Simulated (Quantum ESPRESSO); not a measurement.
# Monolayer ZrBr: surface electronic structure, part 6 of 10

Wanted: the bands by layer, the work function or ionisation potential, and valence spectra of monolayer ZrBr.

Quantum ESPRESSO 7.5; DFT, PBEsol, plane waves, ultrasoft GBRV pseudopotentials, scalar-relativistic (the session's first sound run).

So far, work function, upper face (eV): step 5 (planar potential and vacuum level) 3.56.

## 7. Bands by layer (continued)

A(k,E), middle over k along the path and E. Zero: Fermi level.

Ten even steps from '_' (0.01 eV⁻¹) to '@' (2.63 eV⁻¹), each cell a mean:
```
::**++--::....__......::--**==..::**==++%%==....----......__
__..**==----::....::----**==..____..==++**++::__..------....
____::##++==++****++==**++..________..::::==**==::::--==++**
......::**##++--==++##++............::==++==++@@@@%%##**==--
----==++++**%%@@@@##++++++==------====......::::==****##%%@@
----------++**%%##++==------------..______________..--++**%%
....____..====::::==--..____......__________________::==--::
::------==..______..::==------::::----------::..::----..____
##**==--::............::--++**######**######%%##**--::......
..::==++++====----==++++++--::....::--======++++****++====--
------------------------------------::............::::------
____________________________________________________________
____________________________________________________________
______________....______________________________________....
____________..____..____________________________________..__
____________________________________________________________
__________________________________......__......____________
__........____________........________________......________
______..................____________________________........
____________........____________________________________....
____________________________________________________________
____________________________________________________________
```
Columns: k along the path (Å⁻¹) from 0 to 3.83 (not evenly spaced); rows upwards: E (eV) from -7.7 to 2.76.

Peaks of A(k,E) at the labelled points: for each region the eleven nearest the zero at most, each over 6 % of that point's highest, and the highest may be left out; weight and spread sum the levels within three half widths or 0.3 eV, so near peaks share levels. Peaks of the spectral function, the first 40 of 84 rows:

```csv
point,weight on,E (eV),A (1/eV),weight near the peak,rms spread of levels (eV)
S,total,-6.9,4.308,2,0.001
S,total,-5.36,4.368,2,0.015
S,total,-4.44,3.989,2,0.049
S,total,-2.2,2.261,1,0
S,total,-1.16,4.197,2,0.03
S,total,0.1,2.314,1,0
S,total,0.8,2.294,1,0
S,top,-6.9,2.035,0.947,0.001
S,top,-5.36,1.914,0.875,0.015
S,top,-4.44,1.9,0.959,0.049
S,top,-2.2,0.377,0.164,0
S,top,-1.16,0.524,0.243,0.03
S,top,0.1,0.546,0.241,0
S,top,0.8,0.436,0.187,0
S,middle,-5.36,0.541,0.249,0.015
S,middle,-2.2,1.506,0.673,0
S,middle,-1.16,3.149,1.514,0.03
S,middle,0.1,1.222,0.519,0
S,middle,0.8,1.422,0.626,0
Γ,total,-6.48,2.411,2,0.203
Γ,total,-6.1,2.426,2,0.203
Γ,total,-3.76,7.398,4,0.06
Γ,total,-2.28,2.39,1,0
Γ,total,-1.72,2.37,1,0
Γ,total,0.1,4.538,2,0.026
Γ,total,0.74,6.705,3,0.013
Γ,total,1.64,4.445,2,0.023
Γ,total,2.72,2.767,2,0.138
Γ,top,-6.48,0.854,0.758,0.202
Γ,top,-6.1,0.98,0.758,0.202
Γ,top,-3.76,3.403,1.849,0.06
Γ,top,-2.28,0.438,0.171,0
Γ,top,-1.72,0.448,0.184,0
Γ,top,0.12,0.636,0.265,0.026
Γ,top,0.74,1.335,0.601,0.013
Γ,top,1.64,0.94,0.419,0.023
Γ,top,2.7,1.089,0.718,0.135
Γ,middle,-6.5,0.704,0.484,0.196
Γ,middle,-6.1,0.466,0.484,0.196
Γ,middle,-3.78,0.592,0.301,0.059
```

States with weight above 0.08 nearest the zero at S of the zone, within the window kept, -6.9 to 2.8 eV (levels that the program groups as degenerate share a row):

```csv
E (eV),"weight, total","weight, top","weight, middle"
-6.90,1.00,0.46,0.05
-5.37,1.00,0.44,0.12
-5.34,1.00,0.44,0.13
-4.48,1.00,0.47,0.05
-4.39,1.00,0.48,0.03
-2.19,1.00,0.16,0.67
-1.19,1.00,0.10,0.80
-1.13,1.00,0.14,0.72
0.11,1.00,0.24,0.52
0.81,1.00,0.19,0.63
```

States with weight above 0.08 nearest the zero at Γ of the zone, within the window kept, -6.9 to 2.8 eV (levels that the program groups as degenerate share a row):

```
E (eV)  weight, total  weight, top  weight, middle
 -2.29           1.00         0.17            0.66
 -1.71           1.00         0.18            0.63
  0.08           1.00         0.13            0.73
  0.13           1.00         0.13            0.73
  0.73           1.00         0.18            0.64
  0.74           1.00         0.22            0.57
  0.76           1.00         0.20            0.59
  1.62           1.00         0.21            0.58
  1.67           1.00         0.21            0.58
  2.70           1.00         0.43            0.08
```

States with weight above 0.08 nearest the zero at N of the zone, within the window kept, -6.9 to 2.8 eV (levels that the program groups as degenerate share a row):

```csv
E (eV),"weight, total","weight, top","weight, middle"
-6.90,1.00,0.46,0.05
-5.37,1.00,0.44,0.12
-5.34,1.00,0.44,0.13
-4.52,1.00,0.47,0.05
-4.42,1.00,0.48,0.03
-2.19,1.00,0.16,0.67
-1.19,1.00,0.10,0.80
-1.12,1.00,0.14,0.72
0.12,1.00,0.24,0.51
0.78,1.00,0.19,0.63
```

States with weight above 0.08 nearest the zero at P of the zone, within the window kept, -6.9 to 2.8 eV (levels that the program groups as degenerate share a row):

```csv
E (eV),"weight, total","weight, top","weight, middle"
-6.90,1.00,0.46,0.05
-5.37,1.00,0.44,0.12
-5.34,1.00,0.44,0.13
-4.52,1.00,0.47,0.05
-4.42,1.00,0.48,0.03
-2.19,1.00,0.16,0.67
-1.19,1.00,0.10,0.80
-1.12,1.00,0.14,0.72
0.12,1.00,0.24,0.51
0.78,1.00,0.19,0.63
```

## 8. With spin–orbit coupling: self-consistent run

This step: DFT, PBEsol, plane waves, norm-conserving PseudoDojo pseudopotentials, with spin-orbit coupling (Quantum ESPRESSO 7.5).

Spin–orbit coupling splits and shifts levels of heavy atoms, so the bands are solved again with spinors.

The input, scf.in:

```
&control
  calculation = 'scf'
  prefix = 'pes'
  outdir = './tmp'
  pseudo_dir = './pp'
  tprnfor = .true.
/
&system
  ibrav = 0
  nat = 4
  ntyp = 2
  ecutwfc = 66.0
  ecutrho = 264.0
  occupations = 'smearing'
  nbnd = 54
  smearing = 'fd'
  degauss = 0.00367
  noncolin = .true.
  lspinorb = .true.
/
&electrons
  conv_thr = 4e-09
  mixing_beta = 0.3
  electron_maxstep = 120
  mixing_mode = 'local-TF'
/
ATOMIC_SPECIES
Br 79.9040 Br.upf
Zr 91.2240 Zr.upf
CELL_PARAMETERS angstrom
 3.531209040 -0.000000000 0.000000000
 1.753471280 3.065089440 0.000000000
 0.000000000 0.000000000 21.101230440
ATOMIC_POSITIONS crystal
Br 0.779914840 0.779914960 0.641562650
Zr 0.445925430 0.445925420 0.554501670
Zr 0.111639530 0.111639470 0.445498360
Br 0.777645140 0.777645090 0.358437320
K_POINTS automatic
12 12 1 0 0 0
```

Started as:

```console
> OMP_NUM_THREADS=1 mpirun -n 8 pw.x -nk 8 -in scf.in > scf.out
```

What it wrote:

```text
[banner, memory and clock lines left out]
Program PWSCF v.7.5 starts

          URL

     G-vector sticks info

     bravais-lattice index     =            0
     lattice parameter (alat)  =       6.6730  a.u.
     unit-cell volume          =    1541.2424 (a.u.)^3
     number of atoms/cell      =            4
     number of atomic types    =            2
     number of electrons       =        38.00
     number of Kohn-Sham states=           54
     kinetic-energy cutoff     =      66.0000  Ry
     charge density cutoff     =     264.0000  Ry
     scf convergence threshold =      4.0E-09
     mixing beta               =       0.3000
     number of iterations used =            8  local-TF  mixing
     Exchange-correlation= PBESOL
                           (   1   4  10   8   0   0   0)
     Non magnetic calculation with spin-orbit

     celldm(1)=   6.673018  celldm(2)=   0.000000  celldm(3)=   0.000000
     celldm(4)=   0.000000  celldm(5)=   0.000000  celldm(6)=   0.000000

     crystal axes: (cart. coord. in units of alat)
               a(1) = (   1.000000  -0.000000   0.000000 )
               a(2) = (   0.496564   0.868000   0.000000 )
               a(3) = (   0.000000   0.000000   5.975639 )

     reciprocal axes: (cart. coord. in units 2 pi/alat)
               b(1) = (  1.000000 -0.572078  0.000000 )
               b(2) = (  0.000000  1.152074 -0.000000 )
               b(3) = ( -0.000000  0.000000  0.167346 )

     PseudoPot. # 1 for Br read from file:
     ./pp/Br.upf
     Pseudo is Norm-conserving + core correction, Zval =  7.0
     Generated using ONCVPSP code by D. R. Hamann
     Using radial grid of 1110 points, 10 beta functions with:
                l(1) =   0
                l(2) =   0
                l(3) =   1
                l(4) =   1
                l(5) =   1
                l(6) =   1
                l(7) =   2
                l(8) =   2
                l(9) =   2
               l(10) =   2

     PseudoPot. # 2 for Zr read from file:
     ./pp/Zr.upf
     Pseudo is Norm-conserving + core correction, Zval = 12.0
     Generated using ONCVPSP code by D. R. Hamann
     Using radial grid of 1604 points, 10 beta functions with:
                l(1) =   0
                l(2) =   0
                l(3) =   1
                l(4) =   1
                l(5) =   1
                l(6) =   1
                l(7) =   2
                l(8) =   2
                l(9) =   2
               l(10) =   2

     atomic species   valence    mass     pseudopotential
     Br                7.00    79.90400     Br( 1.00)
     Zr               12.00    91.22400     Zr( 1.00)

     No symmetry found

   Cartesian axes

     site n.     atom                  positions (alat units)
         1        Br     tau(   1) = (   1.1671925   0.6769662   3.8337468  )
         2        Zr     tau(   2) = (   0.6673559   0.3870633   3.3135018  )
         3        Zr     tau(   3) = (   0.1670757   0.0969031   2.6621374  )
         4        Br     tau(   4) = (   1.1637957   0.6749959   2.1418920  )

     number of k points=    74  Fermi-Dirac smearing, width (Ry)=  0.0037
                       cart. coord. in units 2pi/alat
        k(    1) = (   0.0000000   0.0000000   0.0000000), wk =   0.0069444
        k(    2) = (   0.0000000   0.0960061   0.0000000), wk =   0.0138889
        k(    3) = (   0.0000000   0.1920123   0.0000000), wk =   0.0138889
        k(    4) = (   0.0000000   0.2880184   0.0000000), wk =   0.0138889
        k(    5) = (   0.0000000   0.3840246   0.0000000), wk =   0.0138889
        k(    6) = (   0.0000000   0.4800307   0.0000000), wk =   0.0138889
        k(    7) = (   0.0000000  -0.5760369   0.0000000), wk =   0.0069444
        k(    8) = (   0.0833333  -0.0476732   0.0000000), wk =   0.0138889
        k(    9) = (   0.0833333   0.0483329   0.0000000), wk =   0.0138889
        k(   10) = (   0.0833333   0.1443391   0.0000000), wk =   0.0138889
        k(   11) = (   0.0833333   0.2403452   0.0000000), wk =   0.0138889
        k(   12) = (   0.0833333   0.3363514   0.0000000), wk =   0.0138889
        k(   13) = (   0.0833333   0.4323575   0.0000000), wk =   0.0138889
        k(   14) = (   0.0833333  -0.6237101   0.0000000), wk =   0.0138889
        k(   15) = (   0.0833333  -0.5277039   0.0000000), wk =   0.0138889
        k(   16) = (   0.0833333  -0.4316978   0.0000000), wk =   0.0138889
[...]
k(   67) = (   0.4166667  -0.3343721   0.0000000), wk =   0.0138889
        k(   68) = (  -0.5000000   0.2860392   0.0000000), wk =   0.0069444
        k(   69) = (  -0.5000000   0.3820453   0.0000000), wk =   0.0138889
        k(   70) = (  -0.5000000   0.4780515   0.0000000), wk =   0.0138889
        k(   71) = (  -0.5000000   0.5740576   0.0000000), wk =   0.0138889
        k(   72) = (  -0.5000000   0.6700637   0.0000000), wk =   0.0138889
        k(   73) = (  -0.5000000   0.7660699   0.0000000), wk =   0.0138889
        k(   74) = (  -0.5000000  -0.2899977   0.0000000), wk =   0.0069444

     Dense  grid:   111679 G-vectors     FFT dimensions: (  36,  36, 216)

     Initial potential from superposition of free atoms

     starting charge      37.9956, renormalised to      38.0000

     negative rho (up, down):  3.760E-05 0.000E+00
     Starting wfcs are   56 randomized atomic wfcs

     per-process dynamical memory:   382.6 Mb

     Self-consistent Calculation

     iteration #  1     ecut=    66.00 Ry     beta= 0.30
     Davidson diagonalization with overlap
     ethr =  1.00E-02,  avg # of iterations =  3.1

     total energy              =    -265.62052940 Ry
     estimated scf accuracy    <       0.48359143 Ry

     iteration #  2     ecut=    66.00 Ry     beta= 0.30
     Davidson diagonalization with overlap
     ethr =  1.27E-03,  avg # of iterations =  1.3

     total energy              =    -265.49806244 Ry
     estimated scf accuracy    <       0.37191167 Ry

     iteration #  3     ecut=    66.00 Ry     beta= 0.30
     Davidson diagonalization with overlap
     ethr =  9.79E-04,  avg # of iterations =  2.0

     total energy              =    -265.56228657 Ry
     estimated scf accuracy    <       0.02976966 Ry

     iteration #  4     ecut=    66.00 Ry     beta= 0.30
     Davidson diagonalization with overlap
     ethr =  7.83E-05,  avg # of iterations =  4.5

     total energy              =    -265.56196917 Ry
     estimated scf accuracy    <       0.01215975 Ry

     iteration #  5     ecut=    66.00 Ry     beta= 0.30
     Davidson diagonalization with overlap
     ethr =  3.20E-05,  avg # of iterations =  2.4

[...]
k = 0.0000 0.1920 0.0000 ( 13983 PWs)   bands (ev):

   -46.9412 -46.9412 -46.8465 -46.8465 -26.2490 -26.2490 -26.0215 -26.0215
   -24.6026 -24.6026 -24.3731 -24.3731 -24.2277 -24.2277 -24.1815 -24.1815
   -14.6981 -14.6981 -14.6757 -14.6757  -3.6674  -3.6674  -3.4108  -3.4108
    -2.3545  -2.3545  -2.2284  -2.2284  -1.4427  -1.4427  -1.3304  -1.3304
[...]
4.5670   4.5670   5.3611   5.3611   5.8662   5.8662

          k = 0.0000 0.2880 0.0000 ( 13983 PWs)   bands (ev):

[...]
4.9391   4.9391   5.8579   5.8579   6.0215   6.0215

          k = 0.0000 0.3840 0.0000 ( 13951 PWs)   bands (ev):

[...]
5.3465   5.3465   6.1488   6.1488   6.2872   6.2872

          k = 0.0000 0.4800 0.0000 ( 13967 PWs)   bands (ev):

[...]
5.6752   5.6752   6.2024   6.2024   6.2563   6.2563

          k = 0.0000-0.5760 0.0000 ( 13954 PWs)   bands (ev):

[...]
5.7365   5.7365   6.1624   6.1624   6.2906   6.2906

          k = 0.0833-0.0477 0.0000 ( 13985 PWs)   bands (ev):

[...]
4.2833   4.2833   5.2681   5.2681   5.5757   5.5758

          k = 0.0833 0.0483 0.0000 ( 13979 PWs)   bands (ev):

[...]
4.2507   4.2507   5.2664   5.2664   5.5802   5.5802

          k = 0.0833 0.1443 0.0000 ( 14003 PWs)   bands (ev):

[...]
4.4412   4.4412   5.4047   5.4047   5.6141   5.6142

          k = 0.0833 0.2403 0.0000 ( 13982 PWs)   bands (ev):

[...]
4.7702   4.7702   5.6440   5.6440   5.8966   5.8966

          k = 0.0833 0.3364 0.0000 ( 13968 PWs)   bands (ev):

[...]
5.2645   5.2645   5.8458   5.8458   6.3141   6.3142

          k = 0.0833 0.4324 0.0000 ( 13952 PWs)   bands (ev):

[...]
5.7594   5.7594   6.0732   6.0732   6.4315   6.4315

          k = 0.0833-0.6237 0.0000 ( 13958 PWs)   bands (ev):

[...]
5.8550   5.8550   6.1924   6.1924   6.4409   6.4409

          k = 0.0833-0.5277 0.0000 ( 13967 PWs)   bands (ev):

[...]
5.8450   5.8450   6.1918   6.1918   6.4394   6.4394

          k = 0.0833-0.4317 0.0000 ( 13957 PWs)   bands (ev):

[...]
5.7391   5.7391   6.0732   6.0732   6.4411   6.4411

          k = 0.0833-0.3357 0.0000 ( 13963 PWs)   bands (ev):

[...]
k = 0.0833-0.2397 0.0000 ( 13991 PWs)   bands (ev):

[...]
k = 0.0833-0.1437 0.0000 ( 14013 PWs)   bands (ev):

[...]
k = 0.1667-0.0953 0.0000 ( 13983 PWs)   bands (ev):

[...]
k = 0.1667 0.0007 0.0000 ( 14003 PWs)   bands (ev):

[...]
k = 0.1667 0.0967 0.0000 ( 14005 PWs)   bands (ev):

[...]
k = 0.1667 0.1927 0.0000 ( 13975 PWs)   bands (ev):

[...]
k = 0.1667 0.2887 0.0000 ( 13973 PWs)   bands (ev):

[...]
k = 0.1667 0.3847 0.0000 ( 13945 PWs)   bands (ev):

[...]
k = 0.1667-0.6714 0.0000 ( 13924 PWs)   bands (ev):

[...]
k = 0.1667-0.5754 0.0000 ( 13912 PWs)   bands (ev):

[...]
k = 0.1667-0.4794 0.0000 ( 13946 PWs)   bands (ev):

[...]
k = 0.1667-0.3834 0.0000 ( 13944 PWs)   bands (ev):

[...]
k = 0.1667-0.2874 0.0000 ( 13977 PWs)   bands (ev):

[...]
k = 0.1667-0.1914 0.0000 ( 13991 PWs)   bands (ev):

[...]
k = 0.2500-0.1430 0.0000 ( 13983 PWs)   bands (ev):

[...]
k = 0.2500 0.3370 0.0000 ( 13947 PWs)   bands (ev):

[...]
k = 0.3333 0.0013 0.0000 ( 13973 PWs)   bands (ev):

[...]
k = 0.3333 0.0973 0.0000 ( 13956 PWs)   bands (ev):

[...]
k = 0.3333 0.1933 0.0000 ( 13973 PWs)   bands (ev):

[...]
k = 0.3333 0.2893 0.0000 ( 13952 PWs)   bands (ev):

[...]
k = 0.4167-0.1424 0.0000 ( 13952 PWs)   bands (ev):

[...]
k = 0.4167-0.0464 0.0000 ( 13945 PWs)   bands (ev):

[...]
k = 0.4167 0.0497 0.0000 ( 13947 PWs)   bands (ev):

[...]
k = 0.4167 0.1457 0.0000 ( 13952 PWs)   bands (ev):

[...]
k = 0.4167 0.2417 0.0000 ( 13967 PWs)   bands (ev):

[...]
k = 0.4167-0.8144 0.0000 ( 13940 PWs)   bands (ev):

[...]
k = 0.4167-0.7184 0.0000 ( 13896 PWs)   bands (ev):

[...]
k = 0.4167-0.6224 0.0000 ( 13912 PWs)   bands (ev):

[...]
k = 0.4167-0.5264 0.0000 ( 13916 PWs)   bands (ev):

[...]
k = 0.4167-0.4304 0.0000 ( 13912 PWs)   bands (ev):

[...]
k = 0.4167-0.3344 0.0000 ( 13967 PWs)   bands (ev):

[...]
5.8450   5.8450   6.1918   6.1918   6.4394   6.4394

          k =-0.5000 0.2860 0.0000 ( 13954 PWs)   bands (ev):

[...]
5.7365   5.7365   6.1624   6.1624   6.2906   6.2906

          k =-0.5000 0.3820 0.0000 ( 13958 PWs)   bands (ev):

[...]
5.8550   5.8550   6.1924   6.1924   6.4409   6.4409

          k =-0.5000 0.4781 0.0000 ( 13924 PWs)   bands (ev):

[...]
5.8933   5.8933   6.1767   6.1767   6.9355   6.9355

          k =-0.5000 0.5741 0.0000 ( 13929 PWs)   bands (ev):

[...]
5.9052   5.9052   6.1627   6.1627   7.1443   7.1443

          k =-0.5000 0.6701 0.0000 ( 13937 PWs)   bands (ev):

[...]
5.8850   5.8850   6.1783   6.1783   6.9354   6.9354

          k =-0.5000 0.7661 0.0000 ( 13940 PWs)   bands (ev):

[...]
0.3962   0.3962   1.2571   1.2571   1.4486   1.4486   2.8315   2.8315
     3.2813   3.2813   4.9753   4.9753   5.3325   5.3325   5.7636   5.7636
     5.8455   5.8455   6.1923   6.1923   6.4412   6.4412

          k =-0.5000-0.2900 0.0000 ( 13938 PWs)   bands (ev):

   -46.8899 -46.8899 -46.8542 -46.8542 -26.2457 -26.2457 -26.1808 -26.1808
   -24.5961 -24.5961 -24.5355 -24.5355 -24.3570 -24.3570 -24.2271 -24.2271
   -14.2303 -14.2303 -14.2227 -14.2227  -4.4062  -4.4062  -4.4040  -4.4040
    -2.8763  -2.8763  -2.8467  -2.8467  -1.9912  -1.9912  -1.8914  -1.8914
     0.3256   0.3256   1.3266   1.3266   1.3964   1.3964   2.6273   2.6273
     3.2980   3.2980   5.5453   5.5453   5.6456   5.6456   5.7235   5.7235
     5.7331   5.7331   6.1633   6.1633   6.2868   6.2868

     the Fermi energy is     2.5122 ev

!    total energy              =    -265.56110056 Ry
     estimated scf accuracy    <          3.7E-10 Ry
     smearing contrib. (-TS)   =      -0.00041211 Ry
     internal energy E=F+TS    =    -265.56068845 Ry

     The total energy is F=E-TS. E is the sum of the following terms:
     one-electron contribution =   -1386.91750630 Ry
     hartree contribution      =     696.27289680 Ry
     xc contribution           =     -60.43681942 Ry
     ewald contribution        =     485.52074047 Ry

     convergence has been achieved in  17 iterations

     Forces acting on atoms (cartesian axes, Ry/au):

     atom    1 type  1   force =    -0.00001760   -0.00001027    0.00323970
     atom    2 type  2   force =    -0.00010654   -0.00006176    0.00182628
     atom    3 type  2   force =     0.00010292    0.00005971   -0.00182653
     atom    4 type  1   force =     0.00002123    0.00001232   -0.00323944

     Total force =     0.005262     Total SCF correction =     0.000047

     XML data file, charge density, pseudopotentials, collected wavefunctions

                                        0.00s GPU  (     880 calls)
```

Run time: 16 min. Hardware: 8 MPI ranks of Arm Neoverse N1, shared host; 2.2 h of CPU time.

This step gave:

- free energy: -3613.1428 eV
- Fermi energy: 2.512 eV

## 9. With spin–orbit coupling: planar potential

pp.x writes the bare plus Hartree potential and average.x takes its planar mean, whose flat part in the vacuum is the vacuum level.

The input, pp.in:

```
&inputpp
  prefix = 'pes'
  outdir = './tmp'
  filplot = 'v.dat'
  plot_num = 11
/
```

The input, average.in:

```
1
v.dat
1.0
400
3
3.779
```

Started as:

```console
> OMP_NUM_THREADS=1 pp.x -in pp.in > pp.out
> OMP_NUM_THREADS=1 average.x < average.in > average.out
```

What it wrote:

```text
[banner, memory and clock lines left out]
Program POST-PROC v.7.5 starts

          URL

     ./tmp/pes.save/

     IMPORTANT: XC functional enforced from input :
     Exchange-correlation= PBESOL
                           (   1   4  10   8   0   0   0)
     Any further DFT definition will be discarded
     Please, verify this is what you really want

     G-vector sticks info

     Calling punch_plot, plot_num =  11
     Writing data to file  v.dat
     Message from routine chdens:
     namelist plot not found or invalid, exiting
```

Wall time 2.1 s (1 MPI rank).

This step gave:

```yaml
work_function_upper_face: 3.549 eV
work_function_lower_face: 3.549 eV
```

From the Fermi level. Planar mean, electrostatic potential against z:

```csv
z (Å),"planar mean, electrostatic potential (eV)"
0.0,3.55
0.5,3.55
1.0,3.55
1.5,3.55
2.0,3.55
2.5,3.55
3.0,3.55
3.5,3.55
4.0,3.55
4.5,3.55
5.0,3.53
5.5,3.48
6.0,3.21
6.5,1.85
7.0,-4.47
7.5,-14.4
8.0,-8.92
8.5,-4.55
9.0,-14.5
9.5,-21.6
10.0,-7.37
10.5,-1.09
11.0,-5.05
11.5,-19.6
12.0,-17.5
12.5,-5.34
13.0,-7.03
13.5,-14.7
14.0,-6.82
14.5,1.19
15.0,3.08
15.5,3.45
16.0,3.53
16.5,3.54
17.0,3.55
17.5,3.55
18.0,3.55
18.5,3.55
19.0,3.55
19.5,3.55
20.0,3.55
20.5,3.55
21.0,3.55
```

(Part 6 of 10 ends here.)

[Logs are printed without paths, hosts, clocks, repeated set-up lines and the standing remarks that a program may print on its own settings, such as how far it seeks lower states.]

[Hosts, paths, dates, database ids (printed as entryN), source tags and the programs' standing remarks are cut or masked in the printed files.]

[Maps of the electrostatic potential energy from the unnamed code leave out the sawtooth potential of an applied field or a dipole correction, so their vacuum need not be flat; work functions include it.]
